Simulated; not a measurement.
**KCdF3 (Pm-3m): a soft mode frozen in**

Aim: this structure of KCdF3 (Pm-3m) is to be tested for unstable modes, and one is followed downhill.

Method: DFT PBEsol, scalar-relativistic, plane waves, PAW; PAW set soft_1.

Most raw output is cut from this account.

### 1. Set-up

The structure is cubic, space group Pm-3m (No. 221). Conventional cell: a = 4.385 Å, b = 4.385 Å, c = 4.385 Å, α = 90.00°, β = 90.00°, γ = 90.00°. Nearest to K lie 12 F at 3.10 Å. Cd has 6 F at 2.19 Å nearest. Nearest to F lie 2 Cd at 2.19 Å and 4 K at 3.10 Å. Farther neighbours and most contacts between anions are not listed.

### 2. Response at finite wavevector

The cell comes from relaxations at this level that are not shown. Stability and thermal properties need the whole zone. Linear response on a 4×4×4 q mesh gives force constants as far as a supercell of that size would, and the tensors from the zone-centre run are typed in so that the long-range dipole term is interpolated apart.

input.yaml reads:

```yaml
crystal:
  lattice:
    - [4.3853585298, 0.0, 0.0]
    - [0.0, 4.3853585298, 0.0]
    - [0.0, 0.0, 4.3853585298]
  atoms:
    - { symbol: K, position: [0.0, 0.0, 0.0] }
    - { symbol: Cd, position: [0.5, 0.5, 0.5] }
    - { symbol: F, position: [0.0, 0.5, 0.5] }
    - { symbol: F, position: [0.5, 0.0, 0.5] }
    - { symbol: F, position: [0.5, 0.5, 0.0] }
kpoints:
  mp_grid: { grid: [8, 8, 8] }
hamiltonian:
  xc: pbesol
  pseudopotentials: { kind: paw, paw: { folder: soft_1 }, xc_functional: pbe }
scf:
  occupations: { method: fixed }
output:
  eigenvalues: true
phonons:
  method: dfpt
  qmesh: [4, 4, 4]
  temperatures: { t_max: 1000, t_step: 50 }
  qpath:
    path:
      - [[0.0, 0.0, 0.0], [0.0, 0.5, 0.0], [0.5, 0.5, 0.0], [0.0, 0.0, 0.0], [0.5, 0.5, 0.5], [0.0, 0.5, 0.0]]
      - [[0.5, 0.5, 0.5], [0.5, 0.5, 0.0]]
    npoints: 10
  non_analytic_term:
    high_frequency_dielectric_tensor: [[2.3682, 0.0, 0.0], [0.0, 2.3682, 0.0], [0.0, 0.0, 2.3682]]
    born_effective_charges:
      - { species: K, tensor: [[1.1973, 0.0, 0.0], [0.0, 1.1973, 0.0], [0.0, 0.0, 1.1973]] }
      - { species: Cd, tensor: [[2.324, 0.0, 0.0], [0.0, 2.324, 0.0], [0.0, 0.0, 2.324]] }
      - { species: F, tensor: [[-1.7887, 0.0, 0.0], [0.0, -0.8663, 0.0], [0.0, 0.0, -0.8663]] }
      - { species: F, tensor: [[-0.8663, 0.0, 0.0], [0.0, -1.7887, 0.0], [0.0, 0.0, -0.8663]] }
      - { species: F, tensor: [[-0.8663, 0.0, 0.0], [0.0, -0.8663, 0.0], [0.0, 0.0, -1.7887]] }
    source: "zone-centre run at this cell"
```

Launch:

```bash
$ dft run input.yaml --threads 4 --pin off --max-ram 10240MiB --backend cpu --events-out ev --progress --plain --runs-dir out
```

Run time: 14 min. Hardware: 4 threads of Arm Neoverse V1, shared host; peak memory 2.9 GiB; 57 min of CPU time.

Numbers from this step:

```yaml
gap_on_the_k_mesh: 2.960 eV
volume_per_atom: 16.87 Å³
sum_rule_residual_before_enforcement: 2.26e-4 eV/Å²
lowest_frequency_on_the_path: -97.64 cm⁻¹
point_group: m-3m
highest_frequency_on_the_path_or_at_a_solved_wavevector: 508.7 cm⁻¹
highest_optical_mode_at_the_zone_centre_no_lo_to_term: 426.9 cm⁻¹
lowest_optical_zone_centre_mode: -42.28 cm⁻¹
lowest_mode_on_the_q_mesh_acoustic_modes_at_gamma_apart: -97.64 cm⁻¹
```

Frequencies (cm⁻¹) solved at each irreducible wavevector; negative means imaginary. Frequencies by wavevector, by row:

```
q in reciprocal lattice units  star  mode 1  mode 2  mode 3  mode 4  mode 13  mode 14  mode 15
                        0 0 0     1   -42.3   -42.3   -42.3       0    426.9    426.9    426.9
                     0 0 0.25     6   -37.5   -37.5    17.8    17.8    426.5    426.5    469.6
                     0 0 -0.5     3     -31     -31    14.7    14.7    426.1    426.1    451.2
                  0 0.25 0.25    12     -59   -38.5   -28.8    42.4    385.3    426.1    484.9
                  0 0.25 -0.5    12   -72.4   -32.3    -8.1    10.6    364.9    425.7    480.9
                  0 -0.5 -0.5     3   -96.6   -45.9   -45.9    34.3    326.6    425.2    485.1
               0.25 0.25 0.25     8   -64.2   -52.4   -52.4     4.1    384.8    384.8    498.3
               0.25 0.25 -0.5    12   -77.5     -64   -51.1   -22.6    355.5    384.2    498.8
               0.25 -0.5 -0.5     6   -97.1   -70.4   -70.4     3.5    326.5    372.3    503.2
               -0.5 -0.5 -0.5     1   -97.6   -97.6   -97.6   -20.1    326.4    326.4    508.7
```

Interpolated from a 4×4×4 q mesh, with the LO-TO term (at Γ the limit along the path; where Γ stands inside the path, tables give the limit on arrival). Phonon branches along the path, in cm⁻¹:

```
    point  branch 1  branch 2  branch 3  branch 4  branch 12  branch 13  branch 14  branch 15
        Γ       -42       -42         0         0        185        427        427        485
  halfway       -38       -38        18        18        196        426        426        470
        X       -31       -31        15        15        220        426        426        451
  halfway       -72       -32        -8        11        213        365        426        481
        M       -97       -46       -46        34        201        327        425        485
  halfway       -59       -38       -29        42        196        385        426        485
        Γ       -42       -42         0         0        185        427        427        485
  halfway       -64       -52       -52         4        195        385        385        498
        R       -98       -98       -98       -20        184        326        326        509
  halfway       -78       -64       -51       -23        207        356        384        499
        X       -31       -31        15        15        220        426        426        451
jump to R       -98       -98       -98       -20        184        326        326        509
  halfway       -97       -70       -70         4        196        326        372        503
        M       -97       -46       -46        34        201        327        425        485
```

Symmetry leaves 10 wavevectors to solve. The lowest mode among them, the acoustic zeros apart, lies at q = (-0.5, -0.5, -0.5) and is imaginary, 97.6i cm⁻¹, so the energy falls along it.

### 3. The mode frozen in, largest atomic shift 0 Å

The mode followed lies at q = (-0.5, -0.5, -0.5) with frequency 97.6i cm⁻¹ and is 3-fold degenerate, the softest among the wavevectors solved. At small amplitude the distorted cell has space group no. 167 by a symmetry search on the positions. The undistorted cell that holds it gives the zero of energy on the same k mesh.

System of this step: KCdF3. It takes space group Pm-3m (No. 221, cubic). The conventional cell has a = 4.385 Å, b = 4.385 Å, c = 4.385 Å, α = 90.00°, β = 90.00°, γ = 90.00°. K has 12 F at 3.10 Å nearest. Nearest to Cd lie 6 F at 2.19 Å. F has 2 Cd at 2.19 Å and 4 K at 3.10 Å nearest. Farther neighbours and most contacts between anions are not listed.

input.yaml reads:

```yaml
crystal:
  lattice:
    - [4.3853585298, 4.3853585298, 0.0]
    - [4.3853585298, 0.0, 4.3853585298]
    - [4.3853585298, 0.0, -4.3853585298]
  atoms:
    - { symbol: K, position: [0.0, 0.0, 0.0] }
    - { symbol: K, position: [0.0, 0.5, 0.5] }
    - { symbol: Cd, position: [0.5, 0.25, 0.75] }
    - { symbol: Cd, position: [0.5, 0.75, 0.25] }
    - { symbol: F, position: [0.5, 0.5, 0.0] }
    - { symbol: F, position: [0.5, 0.0, 0.5] }
    - { symbol: F, position: [0.0, 0.5, 0.0] }
    - { symbol: F, position: [0.0, 0.0, 0.5] }
    - { symbol: F, position: [0.5, 0.0, 1.0] }
    - { symbol: F, position: [0.5, 0.5, 0.5] }
kpoints:
  mp_grid: { grid: [6, 6, 6] }
hamiltonian:
  xc: pbesol
  pseudopotentials: { kind: paw, paw: { folder: soft_1 }, xc_functional: pbe }
scf:
  occupations: { method: gaussian, width: 0.02 }
output:
  forces: true
  stress: true
  eigenvalues: true
```

It took 2.9 s on 4 threads; peak memory 0.59 GiB; 11 s of CPU time.

Numbers from this step:

- pressure: 0.003767 GPa
- energy from the undistorted cell: 0 meV/atom

At this level the gap is 2.96 eV on the k-mesh of the self-consistent run, which can miss the band edges.

### 4. The mode frozen in, largest atomic shift 0.45 Å

The atoms are moved along the unstable eigenvector, the largest shift by 0.45 Å, with the cell fixed.

input.yaml, the sections that differ from step 3:

```yaml
crystal:
  lattice:
    - [4.3853585298, 4.3853585298, 0.0]
    - [4.3853585298, 0.0, 4.3853585298]
    - [4.3853585298, 0.0, -4.3853585298]
  atoms:
    - { symbol: K, position: [0.0, 0.0, 0.0] }
    - { symbol: K, position: [0.0, 0.5, 0.5] }
    - { symbol: Cd, position: [0.5, 0.25, 0.75] }
    - { symbol: Cd, position: [0.5, 0.75, 0.25] }
    - { symbol: F, position: [0.4274408126, 0.5725591874, 0.0] }
    - { symbol: F, position: [0.5725591874, -0.0725591874, 0.5] }
    - { symbol: F, position: [0.0, 0.4274408126, 0.0] }
    - { symbol: F, position: [0.0, 0.0725591874, 0.5] }
    - { symbol: F, position: [0.5725591874, 0.0, 1.0] }
    - { symbol: F, position: [0.4274408126, 0.5, 0.5] }
# kpoints, hamiltonian, scf, output: as in step 3
```

Run time: 5.5 s. Hardware: 4 threads; peak memory 0.66 GiB.

This step gave:

| Quantity | Value |
| --- | --- |
| pressure | -1.905 GPa |
| gap on the k-mesh | 3.163 eV |
| energy from the undistorted cell | -18.05 meV/atom |

The energy, extrapolated to zero smearing, is -18.05 meV/atom against the undistorted cell.

The run ends at a pressure of -1.91 GPa, with forces up to 0.031 eV/Å.

### 5. Energy along the mode, all amplitudes (two of the runs are shown above)

An imaginary frequency means negative curvature, so the energy should fall and then rise again as anharmonic terms take over.

This step gave:

| Quantity | Value |
| --- | --- |
| depth at the lowest point sampled | 18.05 meV/atom |
| largest atomic shift at that point | 0.45 Å |

The energy from the parent by largest atomic shift:

```
largest atomic shift (Å)  energy from the parent (meV/atom)
                   0.000                                  0
                   0.040                             -0.318
                   0.080                              -1.26
                   0.140                              -3.70
                   0.220                              -8.38
                   0.320                              -14.7
                   0.450                              -18.0
                   0.600                              -1.43
```

Displacement at unit largest shift by atom:

```
atom   x (Å)   y (Å)   z (Å)   size
  K1   0.000   0.000   0.000  0.000
  K2   0.000   0.000   0.000  0.000
 Cd3   0.000   0.000   0.000  0.000
 Cd4   0.000   0.000   0.000  0.000
  F5   0.000  -0.707   0.707  1.000
  F6   0.000   0.707  -0.707  1.000
  F7  -0.707   0.000  -0.707  1.000
  F8   0.707   0.000   0.707  1.000
  F9   0.707   0.707   0.000  1.000
 F10  -0.707  -0.707   0.000  1.000
```

The lowest of the steps tried is at 0.45 Å, 18.0 meV/atom below the parent; the bottom of the well need not coincide with a step.

### 6. Relaxing from the distorted cell

Starting from the lowest point found, all atoms and the cell are let go, so that strain and other modes of the same symmetry can join in.

Edit input.yaml of step 4 so:

```diff
@@ -22,3 +22,3 @@
 scf:
-  occupations: { method: gaussian, width: 0.02 }
+  occupations: { method: fixed }
 output:
@@ -27 +27,6 @@
   eigenvalues: true
+relax:
+  adjacent_minimum: "off"
+  f_tol: 0.002
+  max_steps: 120
+  cell: { stress_tol: 0.03 }
```

The job ended after 30 s (4 threads; peak memory 0.69 GiB; 1.9 min of CPU time).

The steps of the relaxation:

```
step  energy less that of the first step (eV)  largest force component (eV/Å)  pressure (GPa)  volume (Å³)
   1                                   0.0000                          0.0216           -1.91       168.67
   2                                  -0.0463                          0.0008            0.04       163.11
   3                                  -0.0468                          0.0012            0.01       163.07
  4*                                  -0.0392                          0.0012           -0.09       163.07
   5                                  -0.0401                          0.0011            0.01       162.72
  6*                                  -0.0395                          0.0010            0.00       162.72
```

Relaxation steps marked * repeat the geometry before them on a plane-wave basis chosen anew for their cell, so energy and pressure can jump there.

Forces are held to the 12 operations that the run works with; a distortion that breaks them can't arise in this run.

```
conventional cell, symmetrised  before   after  change
                         a (Å)   6.202   6.179  -0.4 %
                         b (Å)   6.202   6.179  -0.4 %
                         c (Å)  15.191  14.764  -2.8 %
              volume (Å³/atom)   16.87   16.27  -3.5 %
```

The atoms that moved most (Å, as changes of fractional coordinates times the final cell):

```
atom      dx      dy      dz  length
  F9   0.009   0.009   0.000   0.013
  F8   0.009   0.000   0.009   0.013
  F7  -0.009   0.000  -0.009   0.013
 F10  -0.009  -0.009   0.000   0.013
  F6   0.000   0.009  -0.009   0.013
  F5   0.000  -0.009   0.009   0.013
```

Final coordinates:

```cif
data_structure
_symmetry_space_group_name_H-M 'P 1'
_symmetry_Int_Tables_number 1
_cell_length_a 6.1789
_cell_length_b 6.1789
_cell_length_c 6.0784
_cell_angle_alpha 90.000
_cell_angle_beta 59.451
_cell_angle_gamma 60.000
_cell_volume 162.72
loop_
_atom_site_label
_atom_site_type_symbol
_atom_site_fract_x
_atom_site_fract_y
_atom_site_fract_z
_atom_site_occupancy
K1 K 0.00000 0.00000 0.00000 1
K2 K 0.00000 0.50000 0.50000 1
Cd3 Cd 0.50000 0.25000 0.75000 1
Cd4 Cd 0.50000 0.75000 0.25000 1
F5 F 0.42541 0.57459 0.00000 1
F6 F 0.57459 0.92541 0.50000 1
F7 F 0.00000 0.42541 0.00000 1
F8 F 0.00000 0.07459 0.50000 1
F9 F 0.57459 0.00000 0.00000 1
F10 F 0.42541 0.50000 0.50000 1
```

This step gave:

```yaml
pressure: 0.001277 GPa
gap_on_the_k_mesh: 3.201 eV
volume_per_atom: 16.27 Å³
```

The distorted start has space group R-3c; the relaxation ends in R-3c.

### 7. The new phase in its own primitive cell

The relaxed structure is symmetrised, reduced to its primitive cell and relaxed tightly, as its phonons need.

input.yaml, the sections that differ from step 6:

```yaml
crystal:
  lattice:
    - [3.0894654776, 1.7837037251, 4.9214289617]
    - [-3.0894654776, 1.7837037251, 4.9214289617]
    - [0.0, -3.5674074503, 4.9214289617]
  atoms:
    - { symbol: K, position: [0.75, 0.75, 0.75] }
    - { symbol: K, position: [0.25, 0.25, 0.25] }
    - { symbol: Cd, position: [0.5, 0.5, 0.5] }
    - { symbol: Cd, position: [0.0, 0.0, 0.0] }
    - { symbol: F, position: [0.75, 0.1754144368, 0.3245855632] }
    - { symbol: F, position: [0.25, 0.8245855632, 0.6754144368] }
    - { symbol: F, position: [0.1754144368, 0.3245855632, 0.75] }
    - { symbol: F, position: [0.8245855632, 0.6754144368, 0.25] }
    - { symbol: F, position: [0.3245855632, 0.75, 0.1754144368] }
    - { symbol: F, position: [0.6754144368, 0.25, 0.8245855632] }
relax:
  adjacent_minimum: "off"
  f_tol: 0.001
  max_steps: 60
  cell: { stress_tol: 0.01 }
# kpoints, hamiltonian, scf, output: as in step 6
```

The job ended after 14 s (4 threads; peak memory 0.68 GiB; 55 s of CPU time).

Little changed from the start: no atom moved by 0.005 Å and no cell edge by 0.1 %.

This step gave:

| Item | Value |
| --- | --- |
| pressure | 9.09e-4 GPa |
| direct gap on mesh | 3.201 eV |

The largest force component left is 0.83 meV/Å and the pressure is 0.001 GPa, within the tolerances set. The cell now holds 16.27 Å³/atom.

### 8. What came out

```json
{
  "unstable mode of the parent": "q = (-0.5, -0.5, -0.5), 98i cm⁻¹",
  "depth at the lowest point sampled": "18.0 meV/atom",
  "largest atomic shift at that point": "0.45 Å",
  "space group reached (within 0.01 Å)": "R-3c",
  "energy gained over the parent (first relaxation, on the mesh of the frozen mode)": "22.0 meV/atom",
  "volume per atom, phase reached": "16.3 Å³",
  "gap on the k-mesh, phase reached": "3.20 eV"
}
```

Along this mode the structure falls into R-3c, 22.0 meV/atom below the parent. At the parent's cell the well is 18.05 meV/atom deep on the steps tried, with its lowest point at a shift of 0.45 Å. Relaxing atoms and cell changes the gain by +3.95 meV/atom against the lowest step (energies at zero smearing). The modes of the phase reached were not computed on this path. Of the 4 patterns followed to their end from this parent, this one ends 2.11 meV/atom above the lowest, Imma. Another end point lies within 1 meV/atom; how such a difference moves with mesh and cutoff was not tested. Each path keeps the symmetry of its pattern, so a lower phase may lie along a pattern not tried. The PAW files were made for PBE and serve the other functionals too.

[Logs are printed without paths, hosts, clocks, repeated set-up lines and the standing remarks that a program may print on its own settings, such as how far it seeks lower states.]

[Hosts, paths, dates, database ids (printed as entryN), source tags and the programs' standing remarks are cut or masked in the printed files.]
